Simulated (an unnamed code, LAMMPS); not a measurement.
# Gaps and forces of liquid Al2O3 at 2400 K (210 atoms) up the ladder of functionals

Aim: see how levels and forces of liquid Al2O3 at 2400 K (210 atoms) change from semilocal to hybrid functionals, and at what cost.

Main program and level: unnamed code; Kohn-Sham DFT, PBE, PAW (set soft_2), plane waves.

Report form: the programs' logs are mostly left out.

**1. Starting point**

The cell holds 210 atoms: 84 Al and 126 O. Its edges and angles: a = 13.450 Å, b = 13.450 Å, c = 13.450 Å, α = 90.0°, β = 90.0°, γ = 90.0°. 210 atoms (84 Al, 126 O) placed at random at 2.92 g/cm³, melted at 4500 K for 20 ps at fixed volume with the Morse and Coulomb pair potential with partial charges (Pedone, Malavasi, Menziani, Cormack and Segre, J. Phys. Chem. B 110, 11780 (2006)). Snapshot at the end of a hold of 20 ps at 2400 K and fixed volume. The starting density is a measured one.

Before any run, some limits are plain. The starting topology of bonds comes from the classical model, and needn't be the one that DFT or experiment would give. The Brillouin zone is sampled at Γ only, in a cell whose shortest periodic width is 13 Å.

**2. Making the structure**

A classical potential supplies the starting structure, since it reaches far longer times than DFT.

This step: classical MD, Morse and Coulomb pair potential with partial charges (Pedone, Malavasi, Menziani, Cormack and Segre, J. Phys. Chem. B 110, 11780 (2006)) (LAMMPS 22 Jul 2025 - Update 4).

File in.lmp:

```
# melt-quench of Al84O126
units metal
atom_style charge
boundary p p p
region box block 0 13.4504 0 13.4504 0 13.4504
create_box 2 box
mass 1 26.9815   # Al
mass 2 15.9990   # O
create_atoms 1 random 84 825690 NULL overlap 1.5 maxtry 2000
create_atoms 2 random 126 825697 NULL overlap 1.5 maxtry 2000
pair_style hybrid/overlay pedone 5.5 coul/long 8.0
pair_coeff * * coul/long
pair_coeff 1 2 pedone 0.361581 1.900442 2.164818 0.9   # Al-O
pair_coeff 2 2 pedone 0.042395 1.379316 3.618701 22   # O-O
set type 1 charge 1.8
set type 2 charge -1.2
kspace_style pppm 1.0e-4
neigh_modify delay 0 every 1 check yes
thermo_style custom step time temp pe press density
thermo_modify norm yes
timestep 0.002
thermo 100
min_style cg
minimize 1e-4 1e-4 200 2000
reset_timestep 0
velocity all create 4500 825691 mom yes dist gaussian
fix lim all nve/limit 0.05
fix lan all langevin 4500 4500 0.2 825692 zero yes
thermo 500
run 1000 post no
unfix lim
unfix lan
thermo 1666
fix md all nvt temp 4500 4500 0.2
run 10000 post no
unfix md
thermo 1666
fix md all nvt temp 4500 2400 0.2
run 5000 post no
unfix md
compute msd all msd com yes
thermo 2500
fix md all nvt temp 2400 2400 0.2
run 10000 post no
print "== T2400: mean square displacement over the hold $(c_msd[4]:%.2f) A^2"
unfix md
uncompute msd
write_dump all custom T2400.dump id type xs ys zs modify sort id
```

Launch:

```sh
$ lmp -in in.lmp -log none -nocite
```

**3. Plane-wave single point**

The first run fixes the reference, at a cutoff of 420 eV.

File input.yaml:

```yaml
crystal:
  lattice:
    - [13.4504, 0.0, 0.0]
    - [0.0, 13.4504, 0.0]
    - [0.0, 0.0, 13.4504]
  atoms:
    - { symbol: Al, position: [0.64976, 0.3928, 0.22662] }
    - { symbol: Al, position: [0.64997, 0.11769, 0.71219] }
    - { symbol: Al, position: [0.31376, 0.70862, 0.30561] }
    - { symbol: Al, position: [0.20394, 0.26838, 0.11676] }
    - { symbol: Al, position: [0.70573, 0.57011, 0.88272] }
    - { symbol: Al, position: [0.90584, 0.23642, 0.07167] }
    - { symbol: Al, position: [0.18677, 0.44508, 0.60456] }
    - { symbol: Al, position: [0.93804, 0.99586, 0.12281] }
    - { symbol: Al, position: [0.87339, 0.08217, 0.85175] }
    - { symbol: Al, position: [0.34147, 0.6749, 0.76361] }
    - { symbol: Al, position: [0.32437, 0.06934, 0.87413] }
    - { symbol: Al, position: [0.10107, 0.74802, 0.76215] }
    - { symbol: Al, position: [0.51763, 0.88634, 0.3611] }
    - { symbol: Al, position: [0.60773, 0.34156, 0.69347] }
    - { symbol: Al, position: [0.64841, 0.93105, 0.98723] }
    - { symbol: Al, position: [0.3431, 0.89062, 0.7359] }
    - { symbol: Al, position: [0.68624, 0.74054, 0.29475] }
    - { symbol: Al, position: [0.15634, 0.28722, 0.48433] }
    - { symbol: Al, position: [0.75725, 0.01674, 0.35905] }
    - { symbol: Al, position: [0.61728, 0.69686, 0.96474] }
    - { symbol: Al, position: [0.38171, 0.55783, 0.59031] }
    - { symbol: Al, position: [0.1246, 0.93302, 0.50924] }
    - { symbol: Al, position: [0.15701, 0.85918, 0.24335] }
    - { symbol: Al, position: [0.23142, 0.72682, 0.97556] }
    - { symbol: Al, position: [0.94847, 0.65826, 0.34318] }
    - { symbol: Al, position: [0.81689, 0.27162, 0.72221] }
    - { symbol: Al, position: [0.73962, 0.89621, 0.17706] }
    - { symbol: Al, position: [0.31721, 0.54106, 0.97414] }
    - { symbol: Al, position: [0.99382, 0.6702, 0.59446] }
    - { symbol: Al, position: [0.93649, 0.46518, 0.46516] }
    - { symbol: Al, position: [0.17992, 0.16984, 0.71565] }
    - { symbol: Al, position: [0.77616, 0.37684, 0.04538] }
    [... 172 atom lines left out ...]
    - { symbol: O, position: [0.83496, 0.58976, 0.8224] }
    - { symbol: O, position: [0.0269, 0.50822, 0.89869] }
    - { symbol: O, position: [0.67366, 0.21127, 0.62266] }
    - { symbol: O, position: [0.05671, 0.3138, 0.57594] }
    - { symbol: O, position: [0.36727, 0.6193, 0.21771] }
    - { symbol: O, position: [0.64146, 0.43895, 0.09141] }
kpoints:
  mp_grid: { grid: [1, 1, 1] }
hamiltonian:
  xc: pbe
scf:
  occupations: { method: fermi_dirac, width: 0.207 }
output:
  forces: true
  stress: true
  populations: true
  dos:
    method: { smearing: { sigma: 0.08 } }
    de: 0.1
    projected: { site_lists: { Al: [Al], O: [O] } }
  eigenvalues: true
  write_density: true
  write_potential: true
  volumetric_format: npy
```

Launch:

```sh
$ dft run input.yaml --threads 10 --pin off --max-ram 102400MiB --backend cuda --events-out ev --progress --plain --runs-dir out
```

Run time: 4.1 s. Hardware: 1 × NVIDIA H100 80GB HBM3 with 10 threads of AMD EPYC 7R13 (Zen 3), shared host; peak memory 1.3 GiB; 7.5 s of CPU time.

That memory is the host's; the program planned up to 7 GiB on the GPU.

The run gave:

```yaml
free_energy: -116830.7317 eV
free_energy_per_atom: -556.3368 eV/atom
scf_cycles: 11
pressure: 6.255 GPa
r_m_s_force_component: 2.549 eV/Å
longest_force: 11.7 eV/Å
fermi_energy: 6.452 eV
spacing_of_highest_filled_and_lowest_empty_level: 1.266 eV
levels_partly_filled_by_over_2_per_cent: 2
spilling_of_the_projection: 0.008795
```

The r.m.s. force component of 2.5 eV/Å and the pressure of 6.3 GPa set the scale for the differences below.

**4. Functional HSE06**

HSE06 mixes in a quarter of exact exchange at short range, which counters self-interaction, at a higher cost.

This step: Kohn-Sham DFT, HSE06, PAW (set soft_2), plane waves (unnamed code).

input.yaml, as its differences from that of step 3:

```diff
@@ -10,3 +10,3 @@
 hamiltonian:
-  xc: pbe
+  xc: hse06
 scf:
@@ -22,4 +22 @@
   eigenvalues: true
-  write_density: true
-  write_potential: true
-  volumetric_format: npy
```

It took 66 s on 1 × NVIDIA H100 80GB HBM3 with 10 threads; peak memory 10 GiB; 7.2 min of CPU time.

That memory is the host's; the program planned up to 9.1 GiB on the GPU.

The program notes that the exchange threshold is loose for the stress and the SCF threshold is loose for the stress.

Forces differ from the reference by 168 meV/Å r.m.s., 6.6 % of their size; the pressure by -5.5 GPa and the gap by +1.3 eV. It took 66 s and 29 cycles; the reference's time can't be set against it, since the two runs asked for unlike analyses.

Read from the output:

| Quantity | Value |
| --- | --- |
| free energy | -116847.2701 eV |
| free energy per atom | -556.4156 eV/atom |
| SCF cycles | 29 |
| pressure | 0.7201 GPa |
| r.m.s. force component | 2.563 eV/Å |
| longest force | 11.84 eV/Å |
| Fermi energy | 6.133 eV |
| gap (highest filled to lowest empty level) | 2.542 eV |
| spilling of the projection | 0.009262 |

Length of the force by element and coordination:

```tsv
element	coordination	atoms	mean length of the force (eV/Å)	spread	least	most
Al	all	84	4.64	2.23	1.01	11.4
Al	3	7	5.70	1.21	4.26	7.49
Al	4	58	4.82	2.31	1.01	11.4
Al	5	16	3.61	1.70	1.13	6.83
Al	6	3	4.2	2.75	2.22	8.10
O	all	126	3.37	1.96	0.304	11.8
O	2	33	3.52	2.15	0.554	9.26
O	3	87	3.22	1.84	0.304	11.8
O	4	6	4.79	1.98	1.17	7.88
```

Löwdin charges by element and coordination (they lack the spilled electrons, 0.044 e an atom on average):

```tsv
element	coordination	atoms	mean charge (e)	spread	least	most
Al	all	84	1.40	0.0388	1.31	1.51
Al	3	7	1.43	0.0403	1.38	1.51
Al	4	58	1.41	0.0352	1.32	1.50
Al	5	16	1.37	0.0279	1.31	1.42
Al	6	3	1.35	0.0092	1.34	1.36
O	all	126	-0.861	0.0296	-0.944	-0.785
O	2	33	-0.881	0.0308	-0.944	-0.816
O	3	87	-0.855	0.0249	-0.911	-0.808
O	4	6	-0.849	0.0368	-0.902	-0.785
```

Density of states as counts of states in windows of 1 eV (from the Fermi level), total and the larger projections:

```tsv
from (eV)	to (eV)	total	O p	Al p	Al s
-10	-9	45.4	34.9	3.9	5.4
-9	-8	71.8	56.3	7.3	6.3
-8	-7	93.4	75.4	11.0	4.4
-7	-6	113.4	96.2	11.5	2.7
-6	-5	119.3	105.6	8.9	1.8
-5	-4	116.1	106.3	5.8	1.1
-4	-3	104.2	97.7	3.5	0.6
-3	-2	64.4	61.0	1.8	0.3
-2	-1	7.5	7.2	0.2	0.0
-1	1	0.0	0.0	0.0	0.0
1	2	2.0	0.2	0.2	1.1
2	3	11.8	2.3	3.5	3.7
3	4	20.8	3.9	7.0	6.1
4	5	35.4	5.6	15.4	8.4
```

The curve was stored every 0.10 eV, coarse against its broadening of 0.08 eV, so these counts are rough.

Between -26 and -10 eV lie 272 more states.

The levels nearest the highest filled one (over half full), pooled over k-points and spins:

```tsv
level less the highest filled one (eV)	occupation
-0.821	2
-0.777	2
-0.757	2
-0.581	2
-0.465	2
0	2.00
2.54	0.005
3.52	0
3.59	0
3.86	0
3.89	0
4.10	0
```

**5. Functional r2SCAN (500 eV)**

The meta-GGA r2SCAN uses the kinetic energy density as well as the density and its gradient. Besides, the cutoff goes from 420 to 500 eV.

This step: Kohn-Sham DFT, r2SCAN, PAW (set soft_2), plane waves (unnamed code).

input.yaml, as its differences from that of step 4:

```diff
@@ -10,3 +10,3 @@
 hamiltonian:
-  xc: hse06
+  xc: r2scan
 scf:
```

The job ended after 6.2 s (1 × NVIDIA H100 80GB HBM3 with 10 threads; peak memory 1.6 GiB).

That memory is the host's; the program planned up to 8.4 GiB on the GPU.

Forces differ from the reference by 129 meV/Å r.m.s., 5.0 % of their size; the pressure by -5.1 GPa and the gap by +0.43 eV. It took 6.2 s and 10 cycles; the reference's time can't be set against it, since the two runs asked for unlike analyses.

**6. Functional LDA**

LDA has no gradient correction and tends to overbind.

This step: Kohn-Sham DFT, LDA, PAW (set soft_2), plane waves (unnamed code).

input.yaml, as its differences from that of step 5:

```diff
@@ -10,3 +10,3 @@
 hamiltonian:
-  xc: r2scan
+  xc: lda
 scf:
```

Wall time 4.1 s (1 × NVIDIA H100 80GB HBM3 with 10 threads); peak memory 1.3 GiB; 6.9 s of CPU time.

That memory is the host's; the program planned up to 7 GiB on the GPU.

Forces differ from the reference by 167 meV/Å r.m.s., 6.5 % of their size; the pressure by -8.2 GPa and the gap by -0.048 eV.

**7. Functional HSE06, support functions**

HSE06 mixes in a quarter of exact exchange at short range, which counters self-interaction, at a higher cost. Besides, the program derives a nominal cutoff of 464 eV for this run, against the reference's 420 and the basis becomes support functions.

This step: Kohn-Sham DFT, HSE06, PAW (set soft_2), localised support functions (medium) (unnamed code).

input.yaml, the sections that differ from step 6:

```yaml
hamiltonian:
  xc: hse06
scf:
  occupations: { method: fermi_dirac, width: 0.207 }
  eigensolver: { kind: { support_functions: { accuracy: medium } } }
  max_iter: 150
output:
  forces: true
  stress: true
  populations: true
  dos:
    method: { smearing: { sigma: 0.08 } }
    de: 0.1
    projected: { site_lists: { Al: [Al], O: [O] } }
# crystal, kpoints: as in step 6
```

The job ended after 22 s (1 × NVIDIA H100 80GB HBM3 with 10 threads; peak memory 3.4 GiB; 50 s of CPU time).

That memory is the host's; the program planned up to 16.4 GiB on the GPU.

The program notes that the band table was not solved further than the SCF left it and it switched symmetry off.

Keys that differ from the reference: hamiltonian.xc = "hse06", support_functions.accuracy = "medium" and scf.max_iter = 150.

Forces differ from the reference by 168 meV/Å r.m.s., 6.6 % of their size; the pressure by -5.5 GPa and the gap by +1.3 eV. It took 22 s and 14 cycles; the reference's time can't be set against it, since the two runs asked for unlike analyses. The two runs also began from different starting densities, which bears on cycles and time. Against plane waves with the same functional the forces differ by 0.88 meV/Å r.m.s.

**8. Functional PBE0**

PBE0 mixes in a quarter of exact exchange at all ranges.

This step: Kohn-Sham DFT, PBE0, PAW (set soft_2), plane waves (unnamed code).

input.yaml, the sections that differ from step 7:

```yaml
hamiltonian:
  xc: pbe0
scf:
  occupations: { method: fermi_dirac, width: 0.207 }
output:
  forces: true
  stress: true
  populations: true
  dos:
    method: { smearing: { sigma: 0.08 } }
    de: 0.1
    projected: { site_lists: { Al: [Al], O: [O] } }
  eigenvalues: true
# crystal, kpoints: as in step 7
```

Wall time 69 s (1 × NVIDIA H100 80GB HBM3 with 10 threads); peak memory 10 GiB; 7.2 min of CPU time.

That memory is the host's; the program planned up to 9.1 GiB on the GPU.

Forces differ from the reference by 170 meV/Å r.m.s., 6.7 % of their size; the pressure by -5.6 GPa and the gap by +2.0 eV. It took 69 s and 31 cycles; the reference's time can't be set against it, since the two runs asked for unlike analyses.

**9. Functional PBEsol**

PBEsol restores the gradient expansion of exchange for slowly varying densities and usually gives shorter bonds in solids than PBE.

This step: Kohn-Sham DFT, PBEsol, PAW (set soft_2), plane waves (unnamed code).

input.yaml, as its differences from that of step 8:

```diff
@@ -10,3 +10,3 @@
 hamiltonian:
-  xc: pbe0
+  xc: pbesol
 scf:
```

It took 3.4 s on 1 × NVIDIA H100 80GB HBM3 with 10 threads; peak memory 1.3 GiB; 6.7 s of CPU time.

That memory is the host's; the program planned up to 7 GiB on the GPU.

Forces differ from the reference by 49 meV/Å r.m.s., 1.9 % of their size; the pressure by -3.5 GPa and the gap by -0.041 eV.

**10. Functional B3LYP**

B3LYP mixes in a fifth of exact exchange at all ranges, with LYP correlation.

This step: Kohn-Sham DFT, B3LYP, PAW (set soft_2), plane waves (unnamed code).

input.yaml, as its differences from that of step 9:

```diff
@@ -10,3 +10,3 @@
 hamiltonian:
-  xc: pbesol
+  xc: b3lyp
 scf:
```

Elapsed: 65 s, on 1 × NVIDIA H100 80GB HBM3 with 10 threads; peak memory 10 GiB; 7.3 min of CPU time.

That memory is the host's; the program planned up to 9.1 GiB on the GPU.

Forces differ from the reference by 198 meV/Å r.m.s., 7.7 % of their size; the pressure by -3.3 GPa and the gap by +1.7 eV. It took 65 s and 20 cycles; the reference's time can't be set against it, since the two runs asked for unlike analyses.

**11. Functional PBE0, support functions**

PBE0 mixes in a quarter of exact exchange at all ranges. Besides, the program derives a nominal cutoff of 464 eV for this run, against the reference's 420 and the basis becomes support functions.

This step: Kohn-Sham DFT, PBE0, PAW (set soft_2), localised support functions (medium) (unnamed code).

input.yaml, the sections that differ from step 10:

```yaml
hamiltonian:
  xc: pbe0
scf:
  occupations: { method: fermi_dirac, width: 0.207 }
  eigensolver: { kind: { support_functions: { accuracy: medium } } }
  max_iter: 150
output:
  forces: true
  stress: true
  populations: true
  dos:
    method: { smearing: { sigma: 0.08 } }
    de: 0.1
    projected: { site_lists: { Al: [Al], O: [O] } }
# crystal, kpoints: as in step 10
```

The job ended after 1.9 min (1 × NVIDIA H100 80GB HBM3 with 10 threads; peak memory 3.9 GiB; 12 min of CPU time).

That memory is the host's; the program planned up to 37.6 GiB on the GPU.

Keys that differ from the reference: hamiltonian.xc = "pbe0", support_functions.accuracy = "medium" and scf.max_iter = 150.

Forces differ from the reference by 171 meV/Å r.m.s., 6.7 % of their size; the pressure by -5.6 GPa and the gap by +2.0 eV. It took 1.9 min and 15 cycles; the reference's time can't be set against it, since the two runs asked for unlike analyses. The two runs also began from different starting densities, which bears on cycles and time. Against plane waves with the same functional the forces differ by 0.89 meV/Å r.m.s.

**12. A changed input**

The input is spoilt on purpose; the run shows how that looks.

This step: Kohn-Sham DFT, PBE, PAW (set soft_2), localised support functions (medium) (unnamed code).

input.yaml, the sections that differ from step 11:

```yaml
hamiltonian:
  xc: pbe
scf:
  occupations: { method: fermi_dirac, width: 0.207 }
  eigensolver: { kind: { support_functions: { accuracy: medium, spacing: 0.6 } } }
  max_iter: 50
output:
  forces: true
# crystal, kpoints: as in step 11
```

Wall time 4.5 s (1 × NVIDIA H100 80GB HBM3 with 10 threads); peak memory 1.2 GiB.

That memory is the host's; the program planned up to 3 GiB on the GPU.

The program notes that the forces don't sum to zero within tolerance and the grid leaves an egg-box force.

The run converged on the changed input; its numbers don't describe the system as set up.

The fault in the input: a grid far too coarse (support_functions.accuracy = "medium" and support_functions.spacing = 0.6). The fix is to leave the spacing at the level's default.

How far it lies from the reference, the plane-wave single point:

| Quantity | Value |
| --- | --- |
| r.m.s. difference of force components | 9469 meV/Å |
| longest difference of force vectors | 30440 meV/Å |
| force difference over r.m.s. force | 371.4 % |
| energy difference | 14070 meV/atom |

**13. The ladder side by side**

Each row is set against the plane-wave reference (Kohn-Sham DFT, PBE, PAW (set soft_2), plane waves; r.m.s. force component 2.55 eV/Å). Times are for 1 × NVIDIA H100 80GB HBM3 with 10 threads of AMD EPYC 7R13 (Zen 3), shared host. The reference's time includes grids, which some other runs skip.

```tsv
run	Δ force, r.m.s. (meV/Å)	share of r.m.s. force (%)	Δ pressure (GPa)	Δ gap (eV)	cycles	time	host memory (GiB)	planned on the GPU (GiB)
reference	-	-	-	-	11	4.1 s	1.3	7
functional HSE06	168	6.58	-5.54	1.28	29	66 s	10	9.1
functional r2SCAN (500 eV)	129	5.04	-5.07	0.428	10	6.2 s	1.6	8.4
functional LDA	167	6.55	-8.22	-0.0478	12	4.1 s	1.3	7
functional HSE06, support functions	168	6.59	-5.54	1.28	14	22 s	3.4	16
functional PBE0	170	6.68	-5.64	2.01	31	69 s	10.0	9.1
functional PBEsol	48.9	1.92	-3.48	-0.041	12	3.4 s	1.3	7
functional B3LYP	198	7.75	-3.27	1.68	20	65 s	10	9.1
functional PBE0, support functions	171	6.69	-5.64	2.01	15	1.9 min	3.9	38
```

[end of part 1 of 2]

[Logs are printed without paths, hosts, clocks, repeated set-up lines and the standing remarks that a program may print on its own settings, such as how far it seeks lower states.]

[Hosts, paths, dates, database ids (printed as entryN), source tags and the programs' standing remarks are cut or masked in the printed files.]
